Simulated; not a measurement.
# The valence band of ZnS as photoemission sees it

Wanted: projected DOS of ZnS, weighted into photoemission and X-ray emission spectra, at several levels of theory.

Method: DFT, PBE, plane-wave PAW, default files, scalar-relativistic, in the first sound run; inputs show where later runs differ.

Most raw output is cut from this account.

The database entry behind the starting cell has ideal inner coordinates that were not refined, so it need not match the best structure at ambient conditions.

### 1. Set-up

The structure is hexagonal, space group P6_3mc (No. 186). The conventional cell has a = 3.812 Å, b = 3.812 Å, c = 18.690 Å, α = 90.00°, β = 90.00°, γ = 120.00°. Nearest to Zn lie 4 S at 2.33 to 2.34 Å. Zn has 4 S at 2.33 to 2.34 Å nearest. Nearest to S lie 4 Zn at 2.33 to 2.34 Å. S has 4 Zn at 2.33 to 2.34 Å nearest. Farther neighbours and most contacts between anions are not listed.

### 2. Self-consistent run, DOS and bands

The base run gives the projected DOS, from which the spectra are built. The DOS is taken on a denser mesh than the density.

Input file input.yaml:

```yaml
crystal:
  lattice:
    - [3.812, 0.0, 0.0]
    - [-1.906, 3.3012888392, 0.0]
    - [0.0, 0.0, 18.68999]
  atoms:
    - { symbol: Zn, position: [0.3333333333, 0.6666666667, 0.83333] }
    - { symbol: Zn, position: [0.6666666667, 0.3333333333, 0.33333] }
    - { symbol: Zn, position: [0.6666666667, 0.3333333333, 0.66667] }
    - { symbol: Zn, position: [0.3333333333, 0.6666666667, 0.16667] }
    - { symbol: Zn, position: [0.0, 0.0, 0.5] }
    - { symbol: Zn, position: [0.0, 0.0, 0.0] }
    - { symbol: S, position: [0.3333333333, 0.6666666667, 0.95833] }
    - { symbol: S, position: [0.6666666667, 0.3333333333, 0.45833] }
    - { symbol: S, position: [0.6666666667, 0.3333333333, 0.79167] }
    - { symbol: S, position: [0.3333333333, 0.6666666667, 0.29167] }
    - { symbol: S, position: [0.0, 0.0, 0.625] }
    - { symbol: S, position: [0.0, 0.0, 0.125] }
kpoints:
  mp_grid: { grid: [6, 6, 2] }
  band_path:
    path:
      - [[0.0, 0.0, 0.0], [0.5, 0.0, 0.0], [0.333333, 0.333333, 0.0], [0.0, 0.0, 0.0], [0.0, 0.0, 0.5], [0.5, 0.0, 0.5], [0.333333, 0.333333, 0.5], [0.0, 0.0, 0.5]]
      - [[0.5, 0.0, 0.5], [0.5, 0.0, 0.0]]
      - [[0.333333, 0.333333, 0.5], [0.333333, 0.333333, 0.0]]
    npoints: 10
scf:
  occupations: { method: fermi_dirac, width: 0.02 }
  n_extra_bands: 28
hamiltonian:
  xc: pbe
  pseudopotentials: { kind: paw }
output:
  forces: true
  stress: true
  dos:
    projected: true
    de: 0.05
    e_range: [-30, 12]
    nscf_kmesh: { grid: [12, 12, 2] }
  fatbands: true
```

The run is started by

```sh
dft run input.yaml --threads 4 --pin off --max-ram 8192MiB --backend cpu --events-out ev --progress --plain --runs-dir out
```

The job ended after 84 s (4 threads of Arm Neoverse V2, shared host; peak memory 1.3 GiB; 5.5 min of CPU time).

Numbers from this step:

| Quantity | Value |
| --- | --- |
| free energy | -25336.3424 eV |
| Fermi energy | 6.967 eV |
| symmetry operations | 12 |
| pressure | 2.127 GPa |
| gap on the k-mesh | 2.162 eV |
| zero of energy | valence-band maximum |
| share of occupied states in no projected shell | 0.0106 of the occupied states in the window |
| gap on the path | 2.162 eV |
| least direct gap on the path | 2.162 eV |
| valence top on path | 0 eV |

Electronic bands along the path, in eV, zero at the valence-band maximum; v1 is the highest filled band, c1 the lowest empty one:

| point | v4 | v3 | v2 | v1 | c1 | c2 | c3 | c4 |
| --- | --- | --- | --- | --- | --- | --- | --- | --- |
| Γ | -0.24 | -0.02 | 0.00 | 0.00 | 2.16 | 3.21 | 3.26 | 3.33 |
| halfway | -0.79 | -0.78 | -0.51 | -0.45 | 3.60 | 3.94 | 4.32 | 4.33 |
| M | -1.27 | -1.26 | -1.10 | -0.88 | 3.43 | 3.56 | 3.60 | 3.87 |
| halfway | -1.60 | -1.45 | -1.32 | -1.26 | 4.01 | 4.33 | 4.36 | 4.48 |
| K | -1.90 | -1.55 | -1.49 | -1.49 | 4.42 | 4.42 | 4.42 | 5.34 |
| halfway | -1.16 | -1.12 | -0.89 | -0.54 | 4.30 | 4.32 | 4.40 | 5.05 |
| Γ | -0.24 | -0.02 | 0.00 | 0.00 | 2.16 | 3.21 | 3.26 | 3.33 |
| halfway | -0.15 | -0.15 | -0.02 | -0.02 | 2.31 | 3.00 | 3.24 | 3.31 |
| A | -0.07 | -0.07 | -0.07 | -0.07 | 2.64 | 2.64 | 3.27 | 3.27 |
| halfway | -0.69 | -0.69 | -0.54 | -0.54 | 3.79 | 3.79 | 4.22 | 4.22 |
| L | -1.22 | -1.22 | -0.99 | -0.99 | 3.36 | 3.36 | 3.85 | 3.85 |
| halfway | -1.67 | -1.67 | -1.22 | -1.22 | 4.02 | 4.02 | 4.67 | 4.67 |
| H | -1.71 | -1.71 | -1.56 | -1.56 | 4.67 | 4.67 | 4.75 | 4.75 |
| halfway | -1.18 | -1.18 | -0.64 | -0.64 | 4.28 | 4.28 | 4.70 | 4.70 |
| A | -0.07 | -0.07 | -0.07 | -0.07 | 2.64 | 2.64 | 3.27 | 3.27 |
| jump to L | -1.22 | -1.22 | -0.99 | -0.99 | 3.36 | 3.36 | 3.85 | 3.85 |
| halfway | -1.38 | -1.12 | -1.11 | -0.91 | 3.35 | 3.48 | 3.77 | 3.83 |
| M | -1.27 | -1.26 | -1.10 | -0.88 | 3.43 | 3.56 | 3.60 | 3.87 |
| jump to H | -1.71 | -1.71 | -1.56 | -1.56 | 4.67 | 4.67 | 4.75 | 4.75 |
| halfway | -1.84 | -1.59 | -1.52 | -1.52 | 4.50 | 4.50 | 4.51 | 5.09 |
| K | -1.90 | -1.55 | -1.49 | -1.49 | 4.42 | 4.42 | 4.42 | 5.34 |

Of the projections kept (Zn s, Zn d, S s, S p, not projected), the largest for each band there; the rest of the weight can lie on other orbitals:

```
point        v4        v3        v2        v1                  c1                  c2                  c3                  c4
    Γ  S p 0.89  S p 0.89  S p 0.89  S p 0.89           Zn s 0.63           Zn s 0.53           Zn s 0.54           Zn s 0.49
    M  S p 0.89  S p 0.89  S p 0.87  S p 0.89           Zn s 0.40  not projected 0.61  not projected 0.69  not projected 0.55
    K  S p 0.88  S p 0.89  S p 0.89  S p 0.89  not projected 0.68  not projected 0.68  not projected 0.66  not projected 0.44
    Γ  S p 0.89  S p 0.89  S p 0.89  S p 0.89           Zn s 0.63           Zn s 0.53           Zn s 0.54           Zn s 0.49
    A  S p 0.89  S p 0.89  S p 0.89  S p 0.89           Zn s 0.58           Zn s 0.58           Zn s 0.51           Zn s 0.51
    L  S p 0.87  S p 0.87  S p 0.89  S p 0.89  not projected 0.56  not projected 0.56  not projected 0.50  not projected 0.50
```

The DOS has structure finer than the step of the table below, so its rows give means over 1 eV, whole bins alone (the curve runs from -14.7 to 9.72 eV). Peaks (eV: height): total -12.0: 26.2, -6.3: 117, -5.9: 113, 7.1: 15.7; Zn 3d -6.3: 102, -5.9: 112; S 3p -6.3: 13.4, -4.6: 7.68, -2.1: 9.86, -1.6: 10.7; S 3s -12.0: 24.2; Zn 4s -4.6: 3.47, 4.3: 3.68, 4.6: 3.28, 5.1: 2.43.

* holds the states left over by the projection beside any projected weight of its own. DOS against E, zero at the valence-band maximum; means over each step; values in states/eV/cell:

```
E (eV)    total    Zn 3d    S 3p     S 3s    Zn 4s   Zn 4p*
   -14        0        0       0        0        0        0
   -13     2.40   0.0362  0.0185     1.75    0.593        0
   -12     9.60    0.423  0.0393     8.40    0.701  0.00739
   -11        0        0       0        0        0        0
   -10        0        0       0        0        0        0
    -9        0        0       0        0        0        0
    -8        0        0       0        0        0        0
    -7        0        0       0        0        0        0
    -6     59.3     54.6    3.80    0.187    0.651   0.0888
    -5     5.15     1.33    2.58    0.137     1.06   0.0450
    -4     4.93    0.999    2.64    0.308    0.907   0.0760
    -3     5.80    0.666    4.47    0.185    0.296    0.192
    -2     10.1    0.868    8.57    0.115    0.195    0.384
    -1     9.39    0.813    8.15   0.0426   0.0643    0.323
     0     1.28    0.121    1.12  0.00168  0.00210   0.0285
     1        0        0       0        0        0        0
     2  0.00746        0  4.9e-4  0.00241  0.00448   6.1e-5
     3    0.480  0.00164  0.0755   0.0879    0.238   0.0772
     4     7.04   0.0241    1.11    0.425     2.43     3.05
     5     7.27   0.0234    1.27    0.186     2.15     3.63
     6     7.32   0.0152   0.722   0.0501     1.01     5.53
     7     8.59   0.0145   0.340   0.0211    0.322     7.89
     8     7.82   0.0130   0.275   0.0230    0.323     7.19
     9     6.27  0.00927   0.195   0.0129    0.275     5.77
```

Sums over each group's atoms; a table of it gives point samples, which can step over narrow peaks. DOS of the group against E, zero at the valence-band maximum; 7 of 12 lines; values in states/eV:

| E (eV) | Zn5: Zn 3d | Zn1: Zn 3d | Zn3: Zn 3d | S11: S 3p | S7: S 3p | S9: S 3p | S11: S 3s |
| --- | --- | --- | --- | --- | --- | --- | --- |
| -14 | 0 | 0 | 0 | 0 | 0 | 0 | 0 |
| -13 | 0.00471 | 0.00458 | 0.00452 | 0.00370 | 0.00369 | 0.00368 | 0.463 |
| -12 | 0.333 | 0.335 | 0.351 | 0.0167 | 0.0140 | 0.0142 | 6.19 |
| -11 | 0 | 0 | 0 | 0 | 0 | 0 | 0 |
| -10 | 0 | 0 | 0 | 0 | 0 | 0 | 0 |
| -9 | 0 | 0 | 0 | 0 | 0 | 0 | 0 |
| -8 | 0 | 0 | 0 | 0 | 0 | 0 | 0 |
| -7 | 0 | 0 | 0 | 0 | 0 | 0 | 0 |
| -6 | 20.3 | 17.4 | 17.8 | 1.26 | 1.03 | 0.954 | 0.0158 |
| -5 | 0.173 | 0.104 | 0.210 | 0.539 | 0.683 | 0.688 | 0.0138 |
| -4 | 0.314 | 0.295 | 0.299 | 0.783 | 0.782 | 0.711 | 0.109 |
| -3 | 0.241 | 0.258 | 0.251 | 1.83 | 1.71 | 1.66 | 0.0634 |
| -2 | 0.324 | 0.290 | 0.325 | 3.10 | 3.25 | 2.97 | 0.0377 |
| -1 | 0.315 | 0.318 | 0.310 | 3.17 | 3.16 | 3.15 | 0.0148 |
| 0 | 0.0181 | 0.0179 | 0.0184 | 0.169 | 0.163 | 0.161 | 1.5e-5 |
| 1 | 0 | 0 | 0 | 0 | 0 | 0 | 0 |
| 2 | 0 | 0 | 0 | 0 | 0 | 0 | 1.9e-5 |
| 3 | 3.6e-4 | 3.7e-4 | 3.6e-4 | 0.0174 | 0.0144 | 0.0160 | 0.0228 |
| 4 | 0.00823 | 0.00743 | 0.00687 | 0.375 | 0.338 | 0.352 | 0.125 |
| 5 | 0.00637 | 0.00807 | 0.00758 | 0.373 | 0.384 | 0.463 | 0.0450 |
| 6 | 0.00812 | 0.00587 | 0.00736 | 0.374 | 0.392 | 0.386 | 0.0297 |
| 7 | 0.00480 | 0.00601 | 0.00489 | 0.0988 | 0.119 | 0.117 | 0.00527 |
| 8 | 0.00432 | 0.00406 | 0.00457 | 0.0899 | 0.0944 | 0.0904 | 0.00908 |
| 9 | 0.00243 | 0.00314 | 0.00312 | 0.0770 | 0.0562 | 0.0596 | 0.00454 |

This run's widths, added to any smearing of the DOS itself: Gaussian 0.2 eV, Lorentzian 0.1 eV. The intensity by binding energy, zero at the valence-band maximum; values in % of the maximum within 13 eV:

| binding energy (eV) | 21.2 eV | 40.8 eV | 250 eV | 1486.7 eV | 8047.8 eV |
| --- | --- | --- | --- | --- | --- |
| -1.0 | 0.241 | 0.0542 | 0.0490 | 0.0616 | 0.0632 |
| -0.5 | 0.427 | 0.0811 | 0.0718 | 0.0934 | 0.0955 |
| 0.0 | 2.52 | 0.348 | 0.292 | 0.409 | 0.390 |
| 0.5 | 13.1 | 1.67 | 1.38 | 1.99 | 1.97 |
| 1.0 | 28.7 | 3.55 | 2.91 | 4.28 | 4.42 |
| 1.5 | 30.4 | 3.76 | 3.07 | 4.58 | 5.12 |
| 2.0 | 28.5 | 3.62 | 2.96 | 4.47 | 5.58 |
| 2.5 | 20.8 | 2.83 | 2.34 | 3.53 | 4.91 |
| 3.0 | 16.9 | 2.58 | 2.17 | 3.25 | 5.08 |
| 3.5 | 6.50 | 1.55 | 1.36 | 2.03 | 4.26 |
| 4.0 | 8.97 | 2.42 | 2.16 | 3.17 | 7.06 |
| 4.5 | 17.6 | 4.33 | 3.86 | 5.80 | 14.4 |
| 5.0 | 8.21 | 2.85 | 2.66 | 3.36 | 5.61 |
| 5.5 | 18.3 | 20.7 | 20.6 | 21.1 | 13.1 |
| 6.0 | 79.8 | 86.2 | 86.0 | 86.3 | 43.3 |
| 6.5 | 23.2 | 21.3 | 21.2 | 21.5 | 11.7 |
| 7.0 | 1.68 | 1.60 | 1.59 | 1.62 | 0.919 |
| 7.5 | 0.677 | 0.634 | 0.629 | 0.648 | 0.407 |
| 8.0 | 0.379 | 0.347 | 0.343 | 0.360 | 0.262 |
| 8.5 | 0.247 | 0.222 | 0.218 | 0.236 | 0.209 |
| 9.0 | 0.176 | 0.157 | 0.153 | 0.174 | 0.198 |
| 9.5 | 0.132 | 0.120 | 0.115 | 0.142 | 0.218 |
| 10.0 | 0.104 | 0.1000 | 0.0927 | 0.132 | 0.280 |
| 10.5 | 0.0839 | 0.0933 | 0.0818 | 0.146 | 0.426 |
| 11.0 | - | 0.110 | 0.0866 | 0.218 | 0.833 |
| 11.5 | - | 0.247 | 0.165 | 0.630 | 2.88 |
| 12.0 | - | 6.21 | 3.76 | 17.7 | 85.4 |
| 12.5 | - | 2.84 | 1.65 | 8.62 | 44.2 |
| 13.0 | - | 0.736 | 0.420 | 2.35 | 12.8 |
| 13.5 | - | 0.0887 | 0.0611 | 0.224 | 1.05 |
| 14.0 | - | 0.0487 | 0.0370 | 0.105 | 0.435 |
| 14.5 | - | 0.0347 | 0.0279 | 0.0668 | 0.253 |

Maxima picked by a test of local sharpness, so broad peaks and shoulders can be missing; peaks within 0.45 eV of a curve's cut are left out. Valence peaks, by row:

| photon energy (eV) | binding energy (eV) | height (% of the maximum within 13 eV) | main shell | its share (%) |
| --- | --- | --- | --- | --- |
| 21.2 | 6.209 | 100 | Zn 3d | 76.65 |
| 21.2 | 5.859 | 85.81 | Zn 3d | 93.78 |
| 21.2 | 4.609 | 19.84 | S 3p | 87.08 |
| 21.2 | 2.809 | 20.62 | S 3p | 94.51 |
| 21.2 | 2.059 | 28.85 | S 3p | 95.72 |
| 21.2 | 1.209 | 31.73 | S 3p | 95.97 |
| 40.8 | 12.11 | 7.127 | S 3s | 82.38 |
| 40.8 | 6.209 | 96.71 | Zn 3d | 97.96 |
| 40.8 | 5.859 | 100 | Zn 3d | 99.46 |
| 40.8 | 4.609 | 4.696 | Zn 3d | 63.38 |
| 250 | 12.11 | 4.281 | S 3s | 71.55 |
| 250 | 6.209 | 96.3 | Zn 3d | 98.54 |
| 250 | 5.859 | 100 | Zn 3d | 99.63 |
| 250 | 4.609 | 4.169 | Zn 3d | 71.51 |
| 1487 | 12.11 | 20.55 | S 3s | 91.82 |
| 1487 | 6.209 | 97.16 | Zn 3d | 97.02 |
| 1487 | 5.859 | 100 | Zn 3d | 98.97 |
| 1487 | 4.609 | 6.324 | Zn 3d | 46.83 |
| 8048 | 12.11 | 100 | S 3s | 94.77 |
| 8048 | 6.209 | 49.9 | Zn 3d | 86.54 |
| 8048 | 5.859 | 49.4 | Zn 3d | 91.77 |
| 8048 | 4.609 | 16.06 | Zn 4s | 68.08 |
| 8048 | 2.859 | 5.563 | S 3p | 39.26 |
| 8048 | 2.059 | 5.696 | S 3p | 54.95 |

The intensity has structure finer than the step of the table below, so its rows give means over 0.5 eV, whole bins alone (the curve runs from -14.7 to 1.42 eV). Peaks (eV: height): Zn L-alpha -5.98: 99.6; S K-beta -6.18: 39.9, -1.48: 100.0; S K-beta, E along x -6.18: 39.9, -1.58: 99.0; S K-beta, E along y -6.18: 39.9, -1.58: 99.0; S K-beta, E along z -6.18: 39.8, -1.38: 103.

Shapes are the site's partial DOS without matrix elements, which overweights lines from ligand s bands. The intensity by emission energy less the core level's binding energy, zero at the valence-band maximum; means over each step; values in % of the unpolarised maximum:

```
emission energy less the core level's binding energy (eV)  Zn L-alpha  S K-beta  S K-beta, E along x  S K-beta, E along y  S K-beta, E along z   S L2,3
                                                    -14.0       0.304     0.357                0.357                0.357                0.357    0.298
                                                    -13.5       0.386     0.438                0.438                0.438                0.438     1.75
                                                    -13.0       0.581     0.633                0.633                0.633                0.634     15.0
                                                    -12.5        1.02     0.893                0.893                0.893                0.894     59.8
                                                    -12.0        1.25     0.868                0.869                0.869                0.866     78.2
                                                    -11.5       0.902     0.706                0.707                0.707                0.704     11.1
                                                    -11.0       0.782     0.711                0.711                0.711                0.711    0.682
                                                    -10.5       0.878     0.802                0.802                0.802                0.802    0.276
                                                    -10.0        1.08     0.943                0.943                0.943                0.943    0.158
                                                     -9.5        1.39      1.14                 1.14                 1.14                 1.14    0.104
                                                     -9.0        1.89      1.44                 1.44                 1.44                 1.44   0.0747
                                                     -8.5        2.75      1.90                 1.89                 1.89                 1.90   0.0574
                                                     -8.0        4.39      2.71                 2.71                 2.71                 2.72   0.0470
                                                     -7.5        8.26      4.54                 4.54                 4.54                 4.55   0.0417
                                                     -7.0        21.0      10.7                 10.7                 10.7                 10.8   0.0451
                                                     -6.5        61.6      29.7                 29.6                 29.6                 29.7    0.141
                                                     -6.0        94.9      35.2                 35.3                 35.3                 35.1     1.14
                                                     -5.5        58.9      23.4                 23.4                 23.4                 23.5     2.15
                                                     -5.0        21.6      32.0                 31.9                 31.9                 32.4     1.08
                                                     -4.5        10.5      43.5                 43.3                 43.3                 43.9     2.37
                                                     -4.0        6.59      37.9                 38.0                 38.0                 37.7     2.52
                                                     -3.5        4.52      38.8                 39.0                 39.0                 38.3     1.92
                                                     -3.0        3.70      57.6                 57.3                 57.3                 58.3     1.55
                                                     -2.5        3.36      78.4                 79.2                 79.2                 76.8     1.24
                                                     -2.0        3.16      93.7                 95.3                 95.3                 90.6    0.973
                                                     -1.5        2.96      99.1                 97.9                 97.9                  101    0.644
                                                     -1.0        2.51      85.8                 84.3                 84.3                 88.9    0.366
                                                     -0.5        1.73      53.0                 53.2                 53.2                 52.7    0.137
                                                      0.0        1.02      23.9                 24.4                 24.4                 23.0   0.0258
                                                      0.5       0.633      9.83                 9.97                 9.97                 9.54   0.0104
                                                      1.0       0.468      5.26                 5.29                 5.29                 5.19  0.00819
```

Shapes are the site's partial DOS without matrix elements, which overweights lines from ligand s bands. Emission peaks, by row:

```csv
line,energy (eV),height (%)
Zn L-alpha,-6.009,100
S K-beta,-6.209,39.94
S K-beta,-4.509,44.84
S K-beta,-1.509,100
"S K-beta, E along x",-6.209,39.98
"S K-beta, E along x",-4.509,44.59
"S K-beta, E along x",-1.609,99.08
"S K-beta, E along y",-6.209,39.98
"S K-beta, E along y",-4.509,44.59
"S K-beta, E along y",-1.609,99.08
"S K-beta, E along z",-6.209,39.86
"S K-beta, E along z",-4.509,45.36
"S K-beta, E along z",-1.409,103.2
"S L2,3",-12.16,100
```

Table of broadened DOS, unweighted empty DOS by E, zero at the valence-band maximum; read off at these points:

| E (eV) | broadened DOS, unweighted empty DOS (states/eV/cell) |
| --- | --- |
| -0.93 | 0 |
| -0.63 | 0 |
| -0.43 | 0 |
| -0.13 | 0 |
| -0.03 | 0 |
| 0.17 | 0 |
| 0.47 | 0 |
| 0.67 | 0 |
| 0.97 | 0 |
| 1.27 | 0 |
| 1.57 | 1.1e-5 |
| 1.77 | 2.2e-4 |
| 2.07 | 0.00562 |
| 2.37 | 0.0435 |
| 2.57 | 0.104 |
| 2.87 | 0.249 |
| 3.17 | 0.697 |
| 3.47 | 2.42 |
| 3.67 | 4.17 |
| 3.97 | 6.65 |
| 4.27 | 8.97 |
| 4.47 | 9.39 |
| 4.57 | 9.15 |
| 4.77 | 8.20 |
| 5.07 | 7.00 |
| 5.37 | 5.79 |
| 5.67 | 6.20 |
| 5.87 | 7.84 |
| 6.17 | 7.91 |
| 6.47 | 7.52 |
| 6.67 | 7.47 |
| 6.97 | 9.07 |
| 7.17 | 9.77 |
| 7.27 | 9.44 |
| 7.57 | 8.52 |
| 7.77 | 8.54 |
| 8.07 | 7.51 |
| 8.37 | 7.26 |
| 8.67 | 7.61 |
| 8.87 | 6.91 |
| 9.17 | 5.38 |

Recipe: projected DOS times atomic cross section and asymmetry factor (unpolarised light, 54.7° from the beam), occupied states only, Fermi edge at 20 K, a Lorentzian width of 0.1 eV growing by 0 eV per eV of binding energy, and a resolution of 0.2 eV. Curves are cut 10 eV under the photon energy, above any shell that the free atom's threshold puts out of reach, or at the lower edge of the window: 11 eV at 21.2 eV, 14.7 eV at 40.8 eV, 14.7 eV at 250 eV, 14.7 eV at 1486.7 eV and 14.7 eV at 8047.8 eV. A star in tables and legends marks shells that hold the states left over by the projection (1.1 % of the filled ones), a stand-in for orbitals that the files don't project on. Matrix elements of the solid and inelastic losses aren't modelled, nor non-dipole terms, which matter above 3 keV.

How the area divides among the shells (%):

```
shell  21.2 eV  40.8 eV  250 eV  1486.7 eV  8047.8 eV
Zn 4s      0.1      0.4     0.3        2.1       14.7
Zn 3d     40.8     86.9    91.1       76.0       27.3
 S 3s      0.0      4.5     2.4       12.6       49.8
 S 3p     58.9      8.2     6.1        9.2        7.9
```

Cross sections used, in Mb an electron:

| shell | 21.2 eV | 40.8 eV | 250 eV | 1486.7 eV | 8047.8 eV |
| --- | --- | --- | --- | --- | --- |
| Zn 4s | 0.018 | 0.047 | 0.0076 | 4.0e-4 | 1.1e-5 |
| Zn 3d | 0.39 | 0.76 | 0.20 | 0.0011 | 1.5e-6 |
| S 3s | - | 0.21 | 0.029 | 9.8e-4 | 1.5e-5 |
| S 3p | 1.1 | 0.14 | 0.026 | 2.5e-4 | 8.4e-7 |

At this level the gap is 2.16 eV on the path.

[end of part 1 of 2]

[Logs are printed without paths, hosts, clocks, repeated set-up lines and the standing remarks that a program may print on its own settings, such as how far it seeks lower states.]

[Hosts, paths, dates, database ids (printed as entryN), source tags and the programs' standing remarks are cut or masked in the printed files.]

[Maps of the electrostatic potential energy from the program leave out the sawtooth potential of an applied field or a dipole correction, so their vacuum need not be flat; work functions include it.]

[Peak lists hold at most the 14 tallest peaks of each spectrum; further lines can be left out.]
